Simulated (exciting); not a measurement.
# Electron–core-hole interaction in the Ba L₃ spectrum of Ba2ZnN2, part 2 of 3

Wanted: the near-edge spectrum and the bound core excitons at the Ba L₃ edge of Ba2ZnN2.

exciting sodium; X-ray absorption, core-level Bethe-Salpeter equation, exchange and statically screened direct term, Tamm-Dancoff, all-electron LAPW+lo LDA.

So far. Step 3 (A richer basis for the empty states): Against the first ground state the total energy moves by -8 meV an atom and the gap by 0.00 eV.

## Step 4: Screening, kernels and BSE for Ba atom 1

The absorber has 1 N at 2.65 Å and 4 N at 2.94 Å (distorted square pyramidal, site symmetry 4mm).

The input, input.xml:

```
<input>
  <title>Ba2ZnN2</title>
  <structure speciespath="." autormt="false" epslat="1.0e-5">
    <crystal>
      <basevect>-3.9230714340 3.9230714340 12.3351872762</basevect>
      <basevect>3.9230714340 -3.9230714340 12.3351872762</basevect>
      <basevect>3.9230714340 3.9230714340 -12.3351872762</basevect>
    </crystal>
    <species speciesfile="Ba.xml" rmt="2.153">
      <atom coord="0.6557000000 0.6557000000 0.0000000000"/>
      <atom coord="0.3443000000 0.3443000000 0.0000000000"/>
    </species>
    <species speciesfile="Zn.xml" rmt="1.957">
      <atom coord="0.0000000000 0.0000000000 0.0000000000"/>
    </species>
    <species speciesfile="N.xml" rmt="1.419">
      <atom coord="0.8589000000 0.8589000000 0.0000000000"/>
      <atom coord="0.1411000000 0.1411000000 0.0000000000"/>
    </species>
  </structure>
  <groundstate do="skip" xctype="LDA_PW" ngridk="3 3 4" rgkmax="7" gmaxvr="15" nempty="8" swidth="0.001" maxscl="100" epsengy="1e-5"/>
  <xs xstype="BSE" ngridk="2 2 3" ngridq="2 2 3" vkloff="0.097 0.273 0.493" rgkmax="7" nempty="66" gqmax="3" lmaxapwwf="5" lmaxemat="3" broad="0.06100" tevout="true">
    <energywindow intv="188.856 190.473" points="439"/>
    <screening screentype="full" nempty="94"/>
    <BSE xas="true" xasspecies="1" xasatom="1" xasedge="L3" bsetype="singlet" nstlxas="1 62"/>
    <qpointset>
      <qpoint>0 0 0</qpoint>
    </qpointset>
    <plan>
      <doonly task="xsgeneigvec"/>
      <doonly task="writepmatxs"/>
      <doonly task="scrgeneigvec"/>
      <doonly task="scrwritepmat"/>
      <doonly task="screen"/>
      <doonly task="scrcoulint"/>
    </plan>
  </xs>
</input>
```

The input, input.xml for the exchange start (cutoff and plan only):

```
  gqmax="2"
  <plan>
    <doonly task="exccoulint"/>
  </plan>
```

The input, input.xml for the last start (plan only):

```
  <plan>
    <doonly task="bse"/>
  </plan>
```

Run with:

```console
$ OMP_NUM_THREADS=1 mpirun -n 4 exciting
$ OMP_NUM_THREADS=1 mpirun -n 4 exciting
$ OMP_NUM_THREADS=4 exciting
```

Numbers of over 12 decimals in the logs are rounded to 6 here.

The log of the run:

```text
| EXCITING SODIUM started for task xsgeneigvec ( 301)                          =
One-shot GS runs for BSE calculations
One-shot GS runs for k+qmt/2 grids
Info(xsgeneigvec): Generating eigenvectors for Q-point      1
Info(xsgeneigvec): Generation of eigenvectors finished
| EXCITING SODIUM started for task writepmatxs ( 320)                          =
Info(writepmatxs): Momentum matrix elements finished
| EXCITING SODIUM started for task scrgeneigvec ( 401)                         =
One-shot GS runs for BSE calculations
One-shot GS runs for k+qmt/2 grids
Info(xsgeneigvec): Generating eigenvectors for Q-point      1
Using screening GS parameters.
Info(xsgeneigvec): Generation of eigenvectors finished
| EXCITING SODIUM started for task scrwritepmat ( 420)                         =
Info(writepmatxs): Momentum matrix elements finished
Info(scrwritepmat): Momentum matrix elements for screening finished
| EXCITING SODIUM started for task screen ( 430)                               =
Info(screenlauncher): Calculating screening for unshifted q-grid.
Info(screenlauncher): Number of q points:       6
Info(screenlauncher): lowest (partially)  unoccupied state:     35
Info(screenlauncher): highest (partially) occupied state  :     34
Info(screenlauncher): number of occupied states considered:   34
Info(screenlauncher): number of unoccupied states considered:   95
Info(screenlauncher): Starting loop over q-points
Info(screenlauncher): Screening for unshifted q-grid finished
Info(screenlauncher): Screening finished
| EXCITING SODIUM started for task scrcoulint ( 440)                           =
Info(scrcoulintlauncher): Setting up screened Coulomb interaction matrix W.
Info(scrcoulintlauncher): Using momentum transfer vectors from list :   1 to  1
Info(scrcoulintlauncher): Calculating screened Coulomb interaction matrix W
Info(scrcoulintlauncher): Momentum transfer list index: iqmt=  1
Info(scrcoulintlauncher): Momentum transfer: vqmtl=   0.000   0.000   0.000
Info(scrcoulintlauncher): Calculating RR block of W
Info(scrcoulint): Inspecting occupations...
Info(setranges_modxs): Number of non-reduced k-points:       12
Info(setranges_modxs): Number of states considered:      101
Info(setranges_modxs): Number of (partially) occupied states:       36
Info(setranges_modxs): Highest (partially) occupied states:       34
Info(setranges_modxs): Number of (partially) unoccupied states:       67
Info(setranges_modxs): Lowest (partially) unoccupied states:       35
Info(scrcoulint): Selecting transitions...
Info(select_transitions): Inspecting transitions in the  band interval:
  lowest occupied state:   7
  highest occupied state:  10
  lowest unoccupied state:  35
  highest unoccupied state:  96
  Opening gap with a scissor of:      0.000/H      0.000/eV
Info(select_transitions): Number of participating transitions:    2976
Info(scrcoulint): Size of file SCCLI will be about     0.071486 GB
Info(scrcoulint): Using q-grid
Info(scrcoulint): Number of reduced q-points:      6
Info(scrcoulint): Number of non-reduced q-points:     12
Info(scrcoulint): Calculating W(G1,G2,qr) fourier coefficients
Info(scrcoulint): Calculating W matrix elements
Info(scrcoulintlauncher): Screened coulomb interaction finished for iqmt=   1
| EXCITING SODIUM started for task exccoulint ( 441)                           =
Info(exccoulintlauncher): Setting up exchange interaction matrix V.
Info(exccoulintlauncher): Using momentum transfer vectors from list :   1 to  1
Info(exccoulintlauncher):Calculating exchange interaction matrix V
Info(exccoulintlauncher): Momentum transfer list index: iqmt=  1
Info(exccoulintlauncher): Momentum transfer: vqmtl=   0.000   0.000   0.000
Info(exccoulintlauncher): Calculating RR block of V
Info(exccoulint): Inspecting occupations...
Info(setranges_modxs): Number of non-reduced k-points:       12
Info(setranges_modxs): Number of states considered:      101
Info(setranges_modxs): Number of (partially) occupied states:       36
Info(setranges_modxs): Highest (partially) occupied states:       34
Info(setranges_modxs): Number of (partially) unoccupied states:       67
Info(setranges_modxs): Lowest (partially) unoccupied states:       35
Info(exccoulint): Selecting transitions...
Info(select_transitions): Inspecting transitions in the  band interval:
  lowest occupied state:   7
  highest occupied state:  10
  lowest unoccupied state:  35
  highest unoccupied state:  96
  Opening gap with a scissor of:      0.000/H      0.000/eV
Info(select_transitions): Number of participating transitions:    2976
Info(exccoulint): Size of file EXCLI will be about     0.071486 GB
Info(exccoulint): Generating plane wave matrix elements for momentum transfer iqmt=   1
  Timing (in seconds)	   :     797.892
Info(exccoulint): Generating V matrix elements
Info(exccoulint): Zeroing Coulomb potential at G+qmt index:  1
Info(exccoulintlauncher): Exchange interaction finished for iqmt=   1
| EXCITING SODIUM started for task bse ( 445)                                  =
Info(bselauncher): Init time:    1.569498
Info(bselauncher): Setting up and diagonalizing BSE Hamiltonian.
Info(bselauncher): Using momentum transfer vectors from list :   1 to  1
Info(bselauncher): Distributing qmt-points over   1 processes.
Info(bselauncher): BSE type: singlet
Info(bselauncher): Momentum transfer list index: iqmt=  1
Info(bselauncher): Momentum transfer: vqmtl=   0.000   0.000   0.000
Info(bse): Inspecting occupations...
Info(setranges_modxs): Number of non-reduced k-points:       12
Info(setranges_modxs): Number of states considered:      101
Info(setranges_modxs): Number of (partially) occupied states:       36
Info(setranges_modxs): Highest (partially) occupied states:       34
Info(setranges_modxs): Number of (partially) unoccupied states:       67
Info(setranges_modxs): Lowest (partially) unoccupied states:       35
Info(select_transitions): Inspecting transitions in the  band interval:
  lowest occupied state:   7
  highest occupied state:  10
  lowest unoccupied state:  35
  highest unoccupied state:  96
  Opening gap with a scissor of:      0.000/H      0.000/eV
Info(select_transitions): Number of participating transitions:    2976
Info(bse): Selecting transitions...
Info(bse):bsegap (eV):  5151.167982
Info(bse): Assembling BSE matrix
  RR/RA blocks of global BSE-Hamiltonian:
  Size of the Hamiltonian:    2976
  Number of k-points:      12
  Distributing matrix to   1 processes
  Local matrix shape   2976 x  2976
Info(bse): max local RAM needed for BSE matrices ~     0.131973 GB
Info(setup_bse_block): Setting up RR part of hamiltonian
Info(setup_bse_block): Singlet spin state
Info(bse): Diagonalizing RR Hamiltonian (TDA)
Info(bse): Invoking Lapack routine ZHEEVR
      2976 eigen solutions found in the interval:
         i1=       1 i2=    2976
Info(bse): Writing excition energies and oscillator strengths to text file.
Info(makespectrum_dist): Making spectrum using formula for coupling with time reversed AR basis.
Info(makespectrum_dist): Using formalism for vanishing momentum transfer.
Info(writederived): Writing quantities derived from the macroscopic dielectric function.
Info(bselauncher): Spectrum finished for iqmt=  1
Info(bselauncher): All done for BSE type singlet
```

Elapsed: 29 min, on 4 MPI ranks of Intel Xeon at 2.70GHz, shared host.

Wall time by task: xsgeneigvec 34 s, writepmatxs 16 s, scrgeneigvec 29 s, scrwritepmat 12 s, screen 6.7 min, scrcoulint 6.5 min, exccoulint 13 min, bse 23 s.

The Ba L₃ spectrum of Ba atom 1 (energy from the Kohn–Sham onset, core level to the lowest empty state found on the meshes used, 5151.02 eV; the ground-state mesh sets it, and the shifted mesh has its lowest transition 0.14 eV above it; Im ε scaled to the maximum of the singlet run; cut below the end of the band set):

| E (eV) | isotropic | ε ⊥ c | ε ∥ c |
| --- | --- | --- | --- |
| -11.5 | 0.03 | 0.03 | 0.03 |
| -11.0 | 0.03 | 0.03 | 0.03 |
| -10.5 | 0.03 | 0.03 | 0.03 |
| -10.0 | 0.03 | 0.03 | 0.04 |
| -9.5 | 0.04 | 0.04 | 0.04 |
| -9.0 | 0.04 | 0.04 | 0.04 |
| -8.5 | 0.04 | 0.04 | 0.04 |
| -8.0 | 0.05 | 0.05 | 0.05 |
| -7.5 | 0.05 | 0.05 | 0.05 |
| -7.0 | 0.06 | 0.06 | 0.06 |
| -6.5 | 0.07 | 0.07 | 0.07 |
| -6.0 | 0.07 | 0.07 | 0.08 |
| -5.5 | 0.08 | 0.08 | 0.09 |
| -5.0 | 0.10 | 0.09 | 0.10 |
| -4.5 | 0.11 | 0.11 | 0.11 |
| -4.0 | 0.13 | 0.13 | 0.13 |
| -3.5 | 0.15 | 0.15 | 0.16 |
| -3.0 | 0.18 | 0.18 | 0.19 |
| -2.5 | 0.22 | 0.22 | 0.23 |
| -2.0 | 0.28 | 0.27 | 0.29 |
| -1.5 | 0.35 | 0.34 | 0.37 |
| -1.0 | 0.45 | 0.44 | 0.47 |
| -0.5 | 0.56 | 0.55 | 0.59 |
| 0.0 | 0.68 | 0.67 | 0.69 |
| 0.5 | 0.77 | 0.76 | 0.78 |
| 1.0 | 0.84 | 0.84 | 0.84 |
| 1.5 | 0.91 | 0.91 | 0.89 |
| 2.0 | 0.96 | 0.97 | 0.92 |
| 2.5 | 0.99 | 1.02 | 0.93 |
| 3.0 | 1.00 | 1.04 | 0.92 |
| 3.5 | 0.97 | 1.00 | 0.90 |
| 4.0 | 0.91 | 0.93 | 0.87 |
| 4.5 | 0.84 | 0.84 | 0.83 |
| 5.0 | 0.78 | 0.76 | 0.80 |
| 5.5 | 0.72 | 0.70 | 0.76 |
| 6.0 | 0.67 | 0.65 | 0.71 |
| 6.5 | 0.63 | 0.61 | 0.66 |
| 7.0 | 0.58 | 0.56 | 0.61 |
| 7.5 | 0.52 | 0.51 | 0.54 |
| 8.0 | 0.47 | 0.46 | 0.48 |
| 8.5 | 0.42 | 0.41 | 0.43 |
| 9.0 | 0.37 | 0.37 | 0.38 |
| 9.5 | 0.34 | 0.33 | 0.34 |
| 10.0 | 0.31 | 0.31 | 0.31 |
| 10.5 | 0.30 | 0.30 | 0.30 |
| 11.0 | 0.29 | 0.29 | 0.29 |
| 11.5 | 0.29 | 0.29 | 0.28 |
| 12.0 | 0.29 | 0.29 | 0.28 |
| 12.5 | 0.30 | 0.30 | 0.29 |
| 13.0 | 0.30 | 0.30 | 0.29 |
| 13.5 | 0.31 | 0.31 | 0.30 |
| 14.0 | 0.32 | 0.32 | 0.32 |
| 14.5 | 0.33 | 0.34 | 0.33 |
| 15.0 | 0.35 | 0.35 | 0.35 |
| 15.5 | 0.36 | 0.36 | 0.36 |
| 16.0 | 0.36 | 0.37 | 0.36 |
| 16.5 | 0.36 | 0.36 | 0.35 |
| 17.0 | 0.35 | 0.35 | 0.35 |
| 17.5 | 0.34 | 0.34 | 0.34 |
| 18.0 | 0.33 | 0.33 | 0.32 |
| 18.5 | 0.32 | 0.32 | 0.31 |
| 19.0 | 0.31 | 0.32 | 0.30 |
| 19.5 | 0.31 | 0.32 | 0.30 |
| 20.0 | 0.32 | 0.33 | 0.30 |
| 20.5 | 0.32 | 0.33 | 0.30 |
| 21.0 | 0.32 | 0.34 | 0.30 |
| 21.5 | 0.32 | 0.33 | 0.30 |
| 22.0 | 0.31 | 0.33 | 0.29 |
| 22.5 | 0.30 | 0.31 | 0.28 |
| 23.0 | 0.29 | 0.30 | 0.27 |

Maxima (height): 2.8 eV (1.00), 15.9 eV (0.36) and 21.1 eV (0.32).

The Hamiltonian has 2976 rows. The lowest groups of eigenvalues and the brightest ones, on the scale above (the program counts from the shifted mesh's onset, 0.14 eV higher). Core spinors bring spin-forbidden partners, so dark means forbidden by spin or by symmetry, and the shifted mesh splits states that symmetry would keep together:

| energy (eV) | states within 10 meV | relative strength |
| --- | --- | --- |
| -4.391 | 2 | 0.0024 |
| -4.381 | 2 | 8.9e-4 |
| -4.354 | 4 | 0.0039 |
| -4.341 | 5 | 0.0055 |
| -4.329 | 3 | 0.0014 |
| -4.300 | 2 | 0.0051 |
| -0.376 | 4 | 0.59 |
| -0.090 | 4 | 0.70 |
| 0.270 | 8 | 0.68 |
| 0.332 | 4 | 0.97 |
| 1.621 | 4 | 0.62 |
| 2.982 | 4 | 1.00 |
| 3.188 | 4 | 0.58 |

## Step 5: Independent particles

input.xml, as its differences from that of step 4:

```diff
@@ -24,3 +24,3 @@
     <screening screentype="full" nempty="94"/>
-    <BSE xas="true" xasspecies="1" xasatom="1" xasedge="L3" bsetype="singlet" nstlxas="1 62"/>
+    <BSE xas="true" xasspecies="1" xasatom="1" xasedge="L3" bsetype="IP" nstlxas="1 62"/>
     <qpointset>
@@ -29,8 +29,3 @@
     <plan>
-      <doonly task="xsgeneigvec"/>
-      <doonly task="writepmatxs"/>
-      <doonly task="scrgeneigvec"/>
-      <doonly task="scrwritepmat"/>
-      <doonly task="screen"/>
-      <doonly task="scrcoulint"/>
+      <doonly task="bse"/>
     </plan>
```

Run with:

```console
$ OMP_NUM_THREADS=4 exciting
```

The log of the run:

```text
| EXCITING SODIUM started for task bse ( 445)                                  =
Info(bselauncher): Init time:    2.084915
Info(bselauncher): Setting up and diagonalizing BSE Hamiltonian.
Info(bselauncher): Using momentum transfer vectors from list :   1 to  1
Info(bselauncher): Distributing qmt-points over   1 processes.
Info(bselauncher): BSE type: IP
Info(bselauncher): Momentum transfer list index: iqmt=  1
Info(bselauncher): Momentum transfer: vqmtl=   0.000   0.000   0.000
Info(bse): Inspecting occupations...
Info(setranges_modxs): Number of non-reduced k-points:       12
[...]
highest unoccupied state:  96
  Opening gap with a scissor of:      0.000/H      0.000/eV
Info(select_transitions): Number of participating transitions:    2976
Info(bse): Selecting transitions...
Info(bse):bsegap (eV):  5151.167982
Info(bse): IP requested, nothing much to do
Info(bse): Writing excition energies and oscillator strengths to text file.
Info(makespectrum_dist): Making spectrum using formula for coupling with time reversed AR basis.
Info(makespectrum_dist): Using formalism for vanishing momentum transfer.
Info(writederived): Writing quantities derived from the macroscopic dielectric function.
Info(bselauncher): Spectrum finished for iqmt=  1
Info(bselauncher): All done for BSE type IP
```

The job ended after 4.5 s (4 threads).

Maxima (height): 7.6 eV (0.85) and 17.5 eV (0.46). The spectrum differs from the singlet run by 51 % r.m.s. Moving the earlier curve by +3.7 eV leaves 18 %. The highest maximum lies at 7.6 eV (0.85), against 2.8 eV (1.00).

## Step 6: Exchange alone

input.xml, as its differences from that of step 5:

```diff
@@ -24,3 +24,3 @@
     <screening screentype="full" nempty="94"/>
-    <BSE xas="true" xasspecies="1" xasatom="1" xasedge="L3" bsetype="IP" nstlxas="1 62"/>
+    <BSE xas="true" xasspecies="1" xasatom="1" xasedge="L3" bsetype="RPA" nstlxas="1 62"/>
     <qpointset>
```

Run with:

```console
$ OMP_NUM_THREADS=4 exciting
```

The log of the run:

```text
| EXCITING SODIUM started for task bse ( 445)                                  =
Info(bselauncher): Init time:    2.057137
Info(bselauncher): Setting up and diagonalizing BSE Hamiltonian.
Info(bselauncher): Using momentum transfer vectors from list :   1 to  1
Info(bselauncher): Distributing qmt-points over   1 processes.
Info(bselauncher): BSE type: RPA
Info(bselauncher): Momentum transfer list index: iqmt=  1
Info(bselauncher): Momentum transfer: vqmtl=   0.000   0.000   0.000
Info(bse): Inspecting occupations...
Info(setranges_modxs): Number of non-reduced k-points:       12
[...]
Info(setup_bse_block): Setting up RR part of hamiltonian
Info(setup_bse_block): Using RPA approximation
Info(bse): Diagonalizing RR Hamiltonian (TDA)
Info(bse): Invoking Lapack routine ZHEEVR
      2976 eigen solutions found in the interval:
         i1=       1 i2=    2976
Info(bse): Writing excition energies and oscillator strengths to text file.
Info(makespectrum_dist): Making spectrum using formula for coupling with time reversed AR basis.
Info(makespectrum_dist): Using formalism for vanishing momentum transfer.
Info(writederived): Writing quantities derived from the macroscopic dielectric function.
Info(bselauncher): Spectrum finished for iqmt=  1
Info(bselauncher): All done for BSE type RPA
```

Wall time 27 s (4 threads).

Maxima (height): 7.6 eV (0.85) and 17.5 eV (0.46). The spectrum is that of the independent-particle run within 1 %.

## Step 7: Broadening

Changed against the first singlet run: half width (eV) from 1.66 to 0.41.

input.xml, as its differences from that of step 6:

```diff
@@ -21,6 +21,6 @@
   <groundstate do="skip" xctype="LDA_PW" ngridk="3 3 4" rgkmax="7" gmaxvr="15" nempty="8" swidth="0.001" maxscl="100" epsengy="1e-5"/>
-  <xs xstype="BSE" ngridk="2 2 3" ngridq="2 2 3" vkloff="0.097 0.273 0.493" rgkmax="7" nempty="66" gqmax="3" lmaxapwwf="5" lmaxemat="3" broad="0.06100" tevout="true">
+  <xs xstype="BSE" ngridk="2 2 3" ngridq="2 2 3" vkloff="0.097 0.273 0.493" rgkmax="7" nempty="66" gqmax="3" lmaxapwwf="5" lmaxemat="3" broad="0.01507" tevout="true">
     <energywindow intv="188.856 190.473" points="439"/>
     <screening screentype="full" nempty="94"/>
-    <BSE xas="true" xasspecies="1" xasatom="1" xasedge="L3" bsetype="RPA" nstlxas="1 62"/>
+    <BSE xas="true" xasspecies="1" xasatom="1" xasedge="L3" bsetype="singlet" nstlxas="1 62"/>
     <qpointset>
```

Run with:

```console
$ OMP_NUM_THREADS=4 exciting
```

The log of the run:

```text
| EXCITING SODIUM started for task bse ( 445)                                  =
Info(bselauncher): Init time:    1.955557
Info(bselauncher): Setting up and diagonalizing BSE Hamiltonian.
Info(bselauncher): Using momentum transfer vectors from list :   1 to  1
Info(bselauncher): Distributing qmt-points over   1 processes.
Info(bselauncher): BSE type: singlet
Info(bselauncher): Momentum transfer list index: iqmt=  1
Info(bselauncher): Momentum transfer: vqmtl=   0.000   0.000   0.000
Info(bse): Inspecting occupations...
[...]
Info(setup_bse_block): Setting up RR part of hamiltonian
Info(setup_bse_block): Singlet spin state
Info(bse): Diagonalizing RR Hamiltonian (TDA)
Info(bse): Invoking Lapack routine ZHEEVR
      2976 eigen solutions found in the interval:
         i1=       1 i2=    2976
Info(bse): Writing excition energies and oscillator strengths to text file.
Info(makespectrum_dist): Making spectrum using formula for coupling with time reversed AR basis.
Info(makespectrum_dist): Using formalism for vanishing momentum transfer.
Info(writederived): Writing quantities derived from the macroscopic dielectric function.
Info(bselauncher): Spectrum finished for iqmt=  1
Info(bselauncher): All done for BSE type singlet
```

Wall time 27 s (4 threads).

Against the singlet run the r.m.s. difference is 32 %. The highest maximum lies at 3.0 eV (1.66), against 2.8 eV (1.00). Only the width of each line changes; the area stays. A table step wider than the lines misses their tops.

| E (eV) | first run | this run |
| --- | --- | --- |
| -11.0 | 0.03 | 0.01 |
| -10.0 | 0.03 | 0.01 |
| -9.0 | 0.04 | 0.01 |
| -8.0 | 0.05 | 0.01 |
| -7.0 | 0.06 | 0.02 |
| -6.0 | 0.07 | 0.02 |
| -5.0 | 0.10 | 0.03 |
| -4.0 | 0.13 | 0.04 |
| -3.0 | 0.18 | 0.05 |
| -2.0 | 0.28 | 0.09 |
| -1.0 | 0.45 | 0.26 |
| 0.0 | 0.68 | 0.99 |
| 1.0 | 0.84 | 0.98 |
| 2.0 | 0.96 | 1.22 |
| 3.0 | 1.00 | 1.65 |
| 4.0 | 0.91 | 1.08 |
| 5.0 | 0.78 | 0.79 |
| 6.0 | 0.67 | 0.72 |
| 7.0 | 0.58 | 0.66 |
| 8.0 | 0.47 | 0.45 |
| 9.0 | 0.37 | 0.25 |
| 10.0 | 0.31 | 0.21 |
| 11.0 | 0.29 | 0.20 |
| 12.0 | 0.29 | 0.27 |
| 13.0 | 0.30 | 0.26 |
| 14.0 | 0.32 | 0.28 |
| 15.0 | 0.35 | 0.43 |
| 16.0 | 0.36 | 0.42 |
| 17.0 | 0.35 | 0.40 |
| 18.0 | 0.33 | 0.32 |
| 19.0 | 0.31 | 0.26 |
| 20.0 | 0.32 | 0.32 |
| 21.0 | 0.32 | 0.38 |
| 22.0 | 0.31 | 0.37 |
| 23.0 | 0.29 | 0.30 |

(Continued in part 3 of 3.)

[Banner, clock and machine lines of the logs are left out without a mark of their own.]

[Logs are printed without paths, hosts, clocks, repeated set-up lines and the standing remarks that a program may print on its own settings, such as how far it seeks lower states.]

[Hosts, paths, dates, database ids (printed as entryN), source tags and the programs' standing remarks are cut or masked in the printed files.]
